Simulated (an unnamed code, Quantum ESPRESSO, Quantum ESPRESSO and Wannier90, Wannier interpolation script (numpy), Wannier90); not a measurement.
# NbRu: spin Hall conductivity from Wannier functions

Wanted: a Wannier model of NbRu with spin–orbit coupling and its spin Hall conductivity.

Main program and level: Quantum ESPRESSO and Wannier90; PBE, plane waves, spinors with spin–orbit coupling; Wannier interpolation.

This is a report of a sequence of runs, with most program output left out.

## Step 1: Starting point

Symmetry: C2/m, No. 12, monoclinic system. The conventional cell has a = 4.658 Å, b = 3.274 Å, c = 4.237 Å, α = 90.00°, β = 90.20°, γ = 90.00°. Nearest to Nb lie 4 Ru at 2.68 Å and 4 Nb at 2.85 Å. Ru has 4 Nb at 2.68 Å and 4 Ru at 2.85 Å nearest. Farther neighbours are not listed.

The cell is taken from the Materials Project. The cell comes from a database of computed structures and need not be a phase that has been made.

## Step 2: Self-consistent run

Without spin–orbit coupling the spin Hall conductivity of a non-magnetic crystal vanishes, so the run uses two-component states. It also sets the energy scale for the windows of the Wannier step.

File scf.in:

```
&control
  calculation = 'scf', prefix = 'w', outdir = './tmp', pseudo_dir = './pseudo'
/
&system
  ibrav = 0, nat = 2, ntyp = 2
  ecutwfc = 71
  occupations = 'smearing', smearing = 'fd', degauss = 0.003675
  nbnd = 55
  noncolin = .true., lspinorb = .true.
/
&electrons
  conv_thr = 1e-09, mixing_beta = 0.4, mixing_mode = 'TF', electron_maxstep = 100
/
CELL_PARAMETERS angstrom
 2.32893325 -1.63712500 0.00000000
 2.32893325 1.63712500 0.00000000
 -0.01448657 0.00000000 4.23708702
ATOMIC_SPECIES
 Nb 1.0 Nb.upf
 Ru 1.0 Ru.upf
ATOMIC_POSITIONS crystal
 Nb 0.00000000 0.00000000 0.00000000
 Ru 0.50000000 0.50000000 0.50000000
K_POINTS automatic
 10 10 6 0 0 0
```

The run is started by

```console
$ OMP_NUM_THREADS=1 mpirun -n 4 pw.x -nk 4 -in scf.in > scf.out
```

Elapsed: 2.3 min, on 4 MPI ranks of Arm Neoverse V2, shared host; 9 min of CPU time.

This step gave:

| Item | Value |
| --- | --- |
| Fermi energy | 20.17 eV |

The run, held to time reversal, converged; its Fermi energy lies at 20.17 eV on this program's zero.

## Step 3: Reference path

A path that lies mostly off the mesh serves as the test of the interpolation.

File bands.in:

```
&control
  calculation = 'bands', prefix = 'w', outdir = './tmp', pseudo_dir = './pseudo', verbosity = 'low'
/
&system
  ibrav = 0, nat = 2, ntyp = 2
  ecutwfc = 71
  occupations = 'smearing', smearing = 'fd', degauss = 0.003675
  nbnd = 55
  noncolin = .true., lspinorb = .true.
/
&electrons
  conv_thr = 1e-09, mixing_beta = 0.4, mixing_mode = 'TF', electron_maxstep = 100, diago_full_acc = .true.
/
CELL_PARAMETERS angstrom
 2.32893325 -1.63712500 0.00000000
 2.32893325 1.63712500 0.00000000
 -0.01448657 0.00000000 4.23708702
ATOMIC_SPECIES
 Nb 1.0 Nb.upf
 Ru 1.0 Ru.upf
ATOMIC_POSITIONS crystal
 Nb 0.00000000 0.00000000 0.00000000
 Ru 0.50000000 0.50000000 0.50000000
K_POINTS crystal_b
6
 0.00000000 0.00000000 0.00000000 10
 -0.37353633 0.37353633 -0.00000000 10
 -0.62646367 -0.37353633 0.00000000 10
 -0.50000000 -0.50000000 0.00000000 10
 0.00000000 0.00000000 0.00000000 10
 -0.50000000 -0.50000000 0.50000000 10
```

The run is started by

```console
$ OMP_NUM_THREADS=1 mpirun -n 4 pw.x -nk 4 -in bands.in > bands.out
```

Wall time 29 s (4 MPI ranks); 1.9 min of CPU time.

## Step 4: States on the Wannier mesh

This interface needs every point of a uniform mesh, without symmetry, and many empty states for the outer window.

File nscf.in:

```
&control
  calculation = 'nscf', prefix = 'w', outdir = './tmp', pseudo_dir = './pseudo', verbosity = 'low'
/
&system
  ibrav = 0, nat = 2, ntyp = 2
  ecutwfc = 71
  occupations = 'smearing', smearing = 'fd', degauss = 0.003675
  nbnd = 90
  noncolin = .true., lspinorb = .true.
  nosym = .true., noinv = .true.
/
&electrons
  conv_thr = 1e-09, mixing_beta = 0.4, mixing_mode = 'TF', electron_maxstep = 100, diago_full_acc = .true.
/
CELL_PARAMETERS angstrom
 2.32893325 -1.63712500 0.00000000
 2.32893325 1.63712500 0.00000000
 -0.01448657 0.00000000 4.23708702
ATOMIC_SPECIES
 Nb 1.0 Nb.upf
 Ru 1.0 Ru.upf
ATOMIC_POSITIONS crystal
 Nb 0.00000000 0.00000000 0.00000000
 Ru 0.50000000 0.50000000 0.50000000
K_POINTS crystal
75
 0.0000000000 0.0000000000 0.0000000000 0.01333333
 0.0000000000 0.0000000000 0.3333333333 0.01333333
 0.0000000000 0.0000000000 0.6666666667 0.01333333
 ... (the rest of the uniform mesh)
```

The run is started by

```console
$ OMP_NUM_THREADS=1 mpirun -n 4 pw.x -nk 4 -in nscf.in > nscf.out
```

Run time: 92 s. Hardware: 4 MPI ranks.

## Step 5: Overlaps, projections and spin matrices

Overlaps between neighbouring points give spreads and the position operator; the spin matrices serve the spin current.

File pw2wan.in:

```
&inputpp
  outdir = './tmp', prefix = 'w', seedname = 'w'
  write_mmn = .true., write_amn = .true., write_spn = .true., spn_formatted = .true.
/
```

The run is started by

```console
$ OMP_NUM_THREADS=1 mpirun -n 4 pw2wannier90.x -in pw2wan.in > pw2wannier90.out
```

Run time: 29 s. Hardware: 4 MPI ranks.

## Step 6: Wannier90

Wannier90 first disentangles the subspace, then fixes the gauge.

File w.win:

```
num_wann = 36
num_bands = 74
exclude_bands = 1-16
dis_win_max = 61.29
dis_froz_max = 23.17
dis_num_iter = 200
dis_conv_tol = 1e-7
dis_mix_ratio = 0.8
num_iter = 200
conv_tol = 1e-6
conv_window = 4
num_print_cycles = 50
guiding_centres = true
spinors = true
spn_formatted = true
write_u_matrices = true
begin projections
f=0.000000,0.000000,0.000000:s;p;d
f=0.500000,0.500000,0.500000:s;p;d
end projections
begin unit_cell_cart
ang
 2.32893325 -1.63712500 0.00000000
 2.32893325 1.63712500 0.00000000
 -0.01448657 0.00000000 4.23708702
end unit_cell_cart
begin atoms_frac
Nb 0.00000000 0.00000000 0.00000000
Ru 0.50000000 0.50000000 0.50000000
end atoms_frac
mp_grid = 5 5 3
begin kpoints
 0.0000000000 0.0000000000 0.0000000000
 0.0000000000 0.0000000000 0.3333333333
 0.0000000000 0.0000000000 0.6666666667
 ... (the rest of the uniform mesh)
end kpoints
```

The run is started by

```console
$ OMP_NUM_THREADS=1 mpirun -n 4 wannier90.x w > wannier90.out
```

Wannier90's subspace iteration was stopped at its cap, which is common practice; the check of the interpolation is the first test of the model.

This step gave:

* gauge-invariant spread: 31.47 Å²
* diagonal spread: 0.006577 Å²
* off-diagonal spread: 5.937 Å²
* total spread: 37.42 Å²

## Step 7: Check of the interpolation

Before any sum the model is held against the path.

File w.win:

```
(the same file with)
geninterp = true
```

The run is started by

```console
$ OMP_NUM_THREADS=1 postw90.x w > geninterp.out
```

Wannier model against the run's bands. Electronic bands along the path, in eV, zero at the Fermi level; # counts the bands kept:

```
  point     #9    #10    #11    #12    #13    #14    #15    #16
      Γ  -1.61  -1.61  -0.60  -0.60  -0.21  -0.21   0.72   0.72
halfway  -1.72  -1.72  -0.72  -0.71  -0.63  -0.63  -0.36  -0.36
      C  -1.37  -1.37   1.26   1.26   1.43   1.43   1.92   1.92
halfway  -2.06  -2.06  -1.45  -1.45  -0.66  -0.66   0.15   0.15
     C2  -1.37  -1.37   1.26   1.26   1.43   1.43   1.92   1.92
halfway  -0.15  -0.15   1.56   1.56   1.87   1.87   2.54   2.55
     Y2   1.04   1.04   1.27   1.27   1.60   1.60   2.61   2.62
halfway  -2.14  -2.14  -1.62  -1.62   0.65   0.65   1.56   1.56
      Γ  -1.61  -1.61  -0.60  -0.60  -0.21  -0.21   0.72   0.72
halfway  -2.26  -2.26  -1.50  -1.50   0.04   0.09   0.83   0.85
     M2  -1.97  -1.97  -1.01  -1.01  -0.08  -0.08   1.25   1.25
```

The same for DFT:

```
point     #9    #10    #11    #12    #13    #14   #15   #16
    Γ  -1.61  -1.61  -0.60  -0.60  -0.21  -0.21  0.72  0.72
    C  -1.36  -1.36   1.29   1.29   1.42   1.42  1.94  1.94
   C2  -1.36  -1.36   1.29   1.29   1.42   1.42  1.94  1.94
   Y2   1.01   1.01   1.20   1.20   1.58   1.58  2.53  2.53
    Γ  -1.61  -1.61  -0.60  -0.60  -0.21  -0.21  0.72  0.72
   M2  -1.96  -1.96  -1.04  -1.04  -0.04  -0.04  1.25  1.25
```

Read from the output:

```
miss along the path near the Fermi energy, r.m.s.  : 0.0187 eV
miss along the path near the Fermi energy, largest : 0.0659 eV
```

## Step 8: Sums over the zone

The spin Berry curvature peaks sharply where spin–orbit coupling splits states near the Fermi energy, so the sum is repeated on finer meshes, and a temperature smooths the occupation step.

A script takes Wannier90's subspace and gauge as they are, with no iterations of its own, and reads the exact spin matrices. Pairs of states closer than 0.02 eV are damped in the spin and orbital sums (the key broadening serves the optics alone). Meshes are rounded to multiples of the Wannier mesh, and the results are averaged over the point group, which imposes its zeros and equalities. The key l_leaves_out drops the listed p shells from the orbital operator. 

File berry.in:

```
seed = w
model = wannier90
reduce_mesh = true
fermi_energy = 20.16998
temperature = 300
threads = 4
electrons = 13
meshes = 20 20 12  40 40 24  60 60 36
outer_window = 12.98 61.29
frozen_window = 12.98 23.17
l_leaves_out = 2 5  # p shells of the metals
broadening = 0.1
```

The run is started by

```console
$ python berry.py berry.in
```

It took 39 s on 4 threads; peak memory 0.46 GiB.

The model follows the run's bands within 1.5 eV of the Fermi energy to 19 meV r.m.s. and 66 meV at worst, inside the 50 and 400 meV that were set as limits.

On the meshes from coarse to fine the spin Hall component z:xy at 300 K reads 84, 140 and 118 (hbar/e) S/cm. The last step changes it by about 19 %, so the sum is not converged.

T = 300 K, mesh [60, 60, 36]. The spin Hall conductivity by shift of the Fermi energy, zero at the neutral filling; values in (hbar/e) S/cm:

```csv
shift of the Fermi energy (eV),z:xy,x:yz,y:zx
-1.50,-204,-541,4.2
-1.40,-227,-451,-155
-1.30,-316,-293,-485
-1.20,-361,-274,-529
-1.10,-358,-261,-431
-1.00,-301,-212,-364
-0.90,-327,-159,-272
-0.80,-330,-146,-235
-0.65,-234,-150,-290
-0.55,-119,-160,-303
-0.45,5.7,-65.2,-205
-0.35,164,-3.3,-83.7
-0.25,300,126,71.8
-0.15,248,170,70.4
-0.05,151,286,-15.8
0.00,118,382,-24.7
0.05,90.3,435,-25.8
0.15,11.1,284,-1.6
0.25,-71.3,217,43.9
0.35,-233,147,104
0.45,-277,117,117
0.55,-259,131,79.2
0.65,-218,86,46.7
0.80,-68.1,227,4.1
0.90,-36.3,144,35.9
1.00,9,99.4,151
1.10,7.2,67.8,259
1.20,32.4,56.4,295
1.30,72.3,32.6,193
1.40,75.3,31.9,78.7
1.50,62.1,54.9,-45.1
```

## Step 9: Spin Hall conductivity by postw90

postw90 gives one component by its own formula, as a check of size and sign.

File w.win:

```
(the same file with)
berry = true
berry_task = shc
shc_method = qiao
berry_kmesh = 20 20 12
shc_alpha = 1
shc_beta = 2
shc_gamma = 3
kubo_adpt_smr = false
kubo_smr_fixed_en_width = 0.1
fermi_energy_min = 19.1700
fermi_energy_max = 21.1700
fermi_energy_step = 0.1
```

The run is started by

```console
$ OMP_NUM_THREADS=1 mpirun -n 4 postw90.x w > shc.out
```

T = 0 K, mesh [20, 20, 12]. Table of spin Hall conductivity, z:xy by shift of the Fermi energy, zero at the Fermi energy typed for the model:

```
shift of the Fermi energy (eV)  spin Hall conductivity, z:xy ((hbar/e) S/cm)
                        -1.000                                          -282
                        -0.900                                          -227
                        -0.800                                          -253
                        -0.700                                          -240
                        -0.600                                          -272
                        -0.500                                          -112
                        -0.400                                         -26.8
                        -0.300                                         -36.4
                        -0.200                                           274
                        -0.100                                           580
                         0.000                                           138
                         0.100                                         -50.6
                         0.200                                         -32.5
                         0.300                                          -271
                         0.400                                         -1141
                         0.500                                          -168
                         0.600                                          -409
                         0.700                                          -331
                         0.800                                          -121
                         0.900                                         -14.1
                         1.000                                           7.3
```

The scan is centred on the Fermi energy typed for the model. At zero temperature and on this coarse mesh it is a rough check: at zero shift it gives 138, and the dense sum at 300 K gave 118 for this component. The two also damp close pairs of states differently (0.1 and 0.02 eV), which matters where spin–orbit splittings are that small.

## Step 10: Summary of results

* spin Hall conductivity z:xy (spin:current,field) at 300 K: 118 (hbar/e) S/cm
* Wannier functions: 36, miss along the path 19 meV r.m.s. near the Fermi energy

In words: The spin Hall conductivity z:xy is 118 (hbar/e) S/cm (in doubt, see below). Within ±1.0 eV this spin Hall component is largest in size, about -343, with the Fermi energy shifted by -0.85 eV, and it changes sign in that range; away from zero shift the mesh wasn't checked. The largest component of the tensor is another one, x:zy with -391 on the last mesh and -446 on the one before. In doubt: the spin Hall value (not converged in the mesh). Only the intrinsic part is computed; wherever there are carriers, scattering adds side-jump and skew parts of either sign. The cell comes from a database of computed structures and need not be a phase that has been made.

[Logs and program files are shortened in this print: banners, set-up blocks, solver, clock and traceback lines can be left out without a mark of their own.]

[Logs are printed without paths, hosts, clocks, repeated set-up lines and the standing remarks that a program may print on its own settings, such as how far it seeks lower states.]

[Hosts, paths, dates, database ids (printed as entryN), source tags and the programs' standing remarks are cut or masked in the printed files.]

[Where a cell is said to come from a database of computed structures, the database is the Materials Project.]

[Lattice constants of own cells that a recipe calls measured were typed without a cited source.]

[This study's Quantum ESPRESSO runs used version 7.5.]
